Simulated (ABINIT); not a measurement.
# BAs (F-43m): G0W0 with and without spin-orbit coupling, part 2 of 2

Wanted: the effect of spin-orbit coupling on the quasiparticle gap of BAs (F-43m).

ABINIT 10.8.3; PBE and many-body steps on it, plane waves. Known limits of the many-body steps: not at the basis limit; screening head approximate; no spin-orbit coupling in some runs; coarse k mesh.

So far. Step 4 (Scalar-relativistic): The gap on the mesh goes from 1.45 eV to 1.76 eV, a correction of +0.31 eV. Step 5 (Empty states on the mesh, 4×4×4 mesh, 80 bands): On this mesh the gap is 1.385 eV.

**7. With spin-orbit coupling**

This step: G0W0 on PBE with spin-orbit coupling, plane waves, norm-conserving pseudopotentials.

The input, run.abi:

```
acell 3*1.0 Angstrom
rprim 
  -0.000000000000 2.388500000000 2.388500000000
  2.388500000000 -0.000000000000 2.388500000000
  2.388500000000 2.388500000000 -0.000000000000
ntypat 2
znucl 5 33
natom 2
typat 1 2
xred 
  0.000000000000 0.000000000000 0.000000000000
  0.250000000000 0.250000000000 0.250000000000
pp_dirpath "pseudos"
pseudos "B.upf, As.upf"
ecut 44
nspinor 2
ngkpt 4 4 4
nshiftk 1
shiftk 0 0 0
kptopt 1
chksymbreak 0
istwfk *1
occopt 1
irdwfk 1
optdriver 4
nband 74
gwcalctyp 0
ecutsigx 44
symsigma 0
nkptgw 2
kptgw 
  0.0000000000 0.0000000000 0.0000000000
  0.5000000000 0.5000000000 0.0000000000
bdgw 
  23 32
  23 30
ecuteps 4.4
irdscr 1
ppmodel 1
indata_prefix "in"
outdata_prefix "out"
tmpdata_prefix "tmp"
```

Run with:

```sh
> OMP_NUM_THREADS=1 mpirun -n 4 abinit run.abi > log
```

Numbers of over 12 decimals in the logs are rounded to 6 here.

Log:

```text
.Version 10.8.3 of ABINIT. v10.8.2 released Aug 2026.

 Symmetries : space group F-4 3 m (#216); Bravais cF (face-center cubic)
[... echo of the input left out ...]
== DATASET  1 ==================================================================
-   mpi_nproc: 4, omp_nthreads: 1 (-1 if OMP is not activated)

--- !DatasetInfo
iteration_state: {dtset: 1, }
dimensions: {natom: 2, nkpt: 8, mband: 74, nsppol: 1, nspinor: 2, nspden: 1, mpw: 2637, }
cutoff_energies: {ecut:  44.0, pawecutdg:  -1.0, }
electrons: {nelect:   2.60000000E+01, charge:   0.00000000E+00, occopt:   1.00000000E+00, tsmear:   1.00000000E-02, }

 SIGMA: Calculation of the GW corrections

 Based on a program developped by R.W. Godby, V. Olevano, G. Onida, and L. Reining.
 Incorporated in ABINIT by V. Olevano, G.-M. Rignanese, and M. Torrent.
.Using double precision arithmetic ; gwpc =  8

[... cell and pseudopotentials left out ...]
--------------------------------------------------------------------------------

 ==== K-mesh for the wavefunctions ====
 Number of points in the irreducible wedge :     8
[... list of points left out ...]
 Together with 24 symmetry operations and time-reversal symmetry
 yields    64 points in the full Brillouin Zone.

 ==== Q-mesh for screening function ====
 Number of points in the irreducible wedge :     8
[... list of points left out ...]
 Together with 24 symmetry operations and time-reversal symmetry
 yields    64 points in the full Brillouin Zone.

 vcoul_init : cutoff-mode = AUXILIARY_FUNCTION
 q-points for optical limit:   1
     1)      0.000010    0.000020    0.000030
 setmesh: FFT mesh size selected  =    40x   40x   40
          total number of points  =        64000

 Number of electrons calculated from density =   26.0000; Expected =   26.0000
[...]
number of omega for Sigma on real axis              0
 max omega for Sigma on real axis  [eV]           0.00
 zcut for avoiding poles [eV]                     0.10

 EPSILON^-1 parameters (SCR file):
 dimension of the eps^-1 matrix on file             65
 dimension of the eps^-1 matrix used                65
 number of plane-waves for wavefunctions          2637
 number of bands                                    74
 number of q-points in IBZ                           8
 number of frequencies                               2
 number of real frequencies                          1
 number of imag frequencies                          1

 matrix elements of self-energy operator (all in [eV])

 Perturbative Calculation

--- !SelfEnergy_ee
iteration_state: {dtset: 1, }
kpoint     : [   0.000,    0.000,    0.000, ]
spin       : 1
KS_gap     :    3.082
QP_gap     :    3.856
Delta_QP_KS:    0.774
data: !SigmaeeData |
     Band     E0 <VxcDFT>   SigX SigC(E0)      Z dSigC/dE  Sig(E)    E-E0       E
       23   8.071 -14.152 -15.686   1.632   0.812  -0.231 -14.072   0.080   8.151
       24   8.071 -14.152 -15.686   1.633   0.812  -0.231 -14.072   0.080   8.151
       25   8.071 -14.152 -15.687   1.633   0.812  -0.231 -14.072   0.080   8.151
[...]
--- !SelfEnergy_ee
iteration_state: {dtset: 1, }
kpoint     : [   0.500,    0.500,    0.000, ]
spin       : 1
KS_gap     :    5.461
QP_gap     :    6.128
Delta_QP_KS:    0.667
data: !SigmaeeData |
     Band     E0 <VxcDFT>   SigX SigC(E0)      Z dSigC/dE  Sig(E)    E-E0       E
[...]
29   9.463 -11.351  -6.935  -3.849   0.826  -0.211 -10.883   0.468   9.931
       30   9.463 -11.351  -6.935  -3.849   0.826  -0.211 -10.883   0.468   9.931

== END DATASET(S) ==============================================================
================================================================================

 -outvars: echo values of variables after computation  --------
           etotal      0.0000000000E+00
            nband          74
             nkpt           8
          spgroup         216
 [... the other variables as echoed above ...]

 Calculation completed.
```

The job ended after 43 s (4 MPI ranks of Intel Xeon Platinum 8488C (Sapphire Rapids), shared host; peak memory 1.1 GiB).

Numbers from this step:

* G0W0 gap on the points computed: 1.699 eV
* starting gap on the mesh: 1.385 eV
* k of the valence top: 0, 0, 0
* k of the conduction bottom: 0.5, 0.5, 0
* Z at the valence top: 0.812
* Z at the conduction bottom: 0.822
* least direct G0W0 gap on the computed points: 3.856 eV

Against G0W0 in ABINIT (4×4×4 mesh, 37 bands, screening to 119.7 eV, Godby-Needs plasmon pole), the gap moves by −0.065 eV.

**8. The runs together**

Times are wall times on 4 MPI ranks of Intel Xeon Platinum 8488C (Sapphire Rapids), shared host, good to a factor of about two. A run's time includes the screening step that it read.

```csv
run,mesh,bands,screening cutoff (eV),DFT gap (eV),gap on the mesh (eV),direct (eV),ε∞ used,time
scalar-relativistic,4×4×4,37,119.7,1.453,1.764,4.046,17.11,7.1 s
with spin-orbit coupling,4×4×4,74,119.7,1.385,1.699,3.856,17.13,73 s
```

**9. Summary of results**

| Quantity | Value |
| --- | --- |
| scalar-relativistic | 1.764 eV |
| with spin-orbit coupling | 1.699 eV |
| known limits | not at the basis limit; screening head approximate; no spin-orbit coupling in some runs; coarse k mesh |

With spin-orbit coupling: −0.065 eV against scalar-relativistic, −0.068 eV of it in the start. Against experiment, by with spin-orbit coupling: the gap of 1.70 eV lies −0.12 eV from the measured 1.82 eV (indirect, 300 K, 2019); the direct gap of 3.86 eV lies −0.26 eV from the measured 4.12 eV (direct, 300 K, 2019); the gap of 1.70 eV lies −0.32 eV from the measured 2.02 eV (indirect, 300 K, 2019). An exciton line or allowed optical edge lies below the quasiparticle gap by the binding energy; a forbidden edge can push the onset above it. These are gaps on the mesh, at modest bands and cutoff. The calculation has static nuclei and no excitons; a measured gap holds zero-point and thermal motion, which mostly lowers it. Bands and cutoff are finite, so the gap is not at the basis limit. The miss can reach some tenths of an eV and take either sign; the mesh is an error of its own. In the G0W0 runs levels were corrected at 2 k points alone, so a gap called «on the mesh» is the least over those, and an edge elsewhere would be missed. The 4×4×4 mesh is coarse for this cell, which bears on the long-range parts of exchange and screening. The long-wavelength limit of the screening leaves out the non-local commutator, which shifts ε∞.

[Paths, hosts, dates, memory and timing lines, banners, echoed tables and standing remarks are left out of the program output.]

[Logs are printed without paths, hosts, clocks, repeated set-up lines and the standing remarks that a program may print on its own settings, such as how far it seeks lower states.]

[Runs of the session that timed out or met a known fault of the program may be left out.]

[Hosts, paths, dates, database ids (printed as entryN), source tags and the programs' standing remarks are cut or masked in the printed files.]

[G0W0 gaps are taken among the corrected bands and points alone; a level outside them can change the order at an edge.]

[Where the unnamed code stands beside ABINIT at settings called matched, ABINIT's density can come from a denser mesh and the files from another edition; pairs whose starting gaps differed by over 0.03 eV were left out, so agreement reads better than it is.]
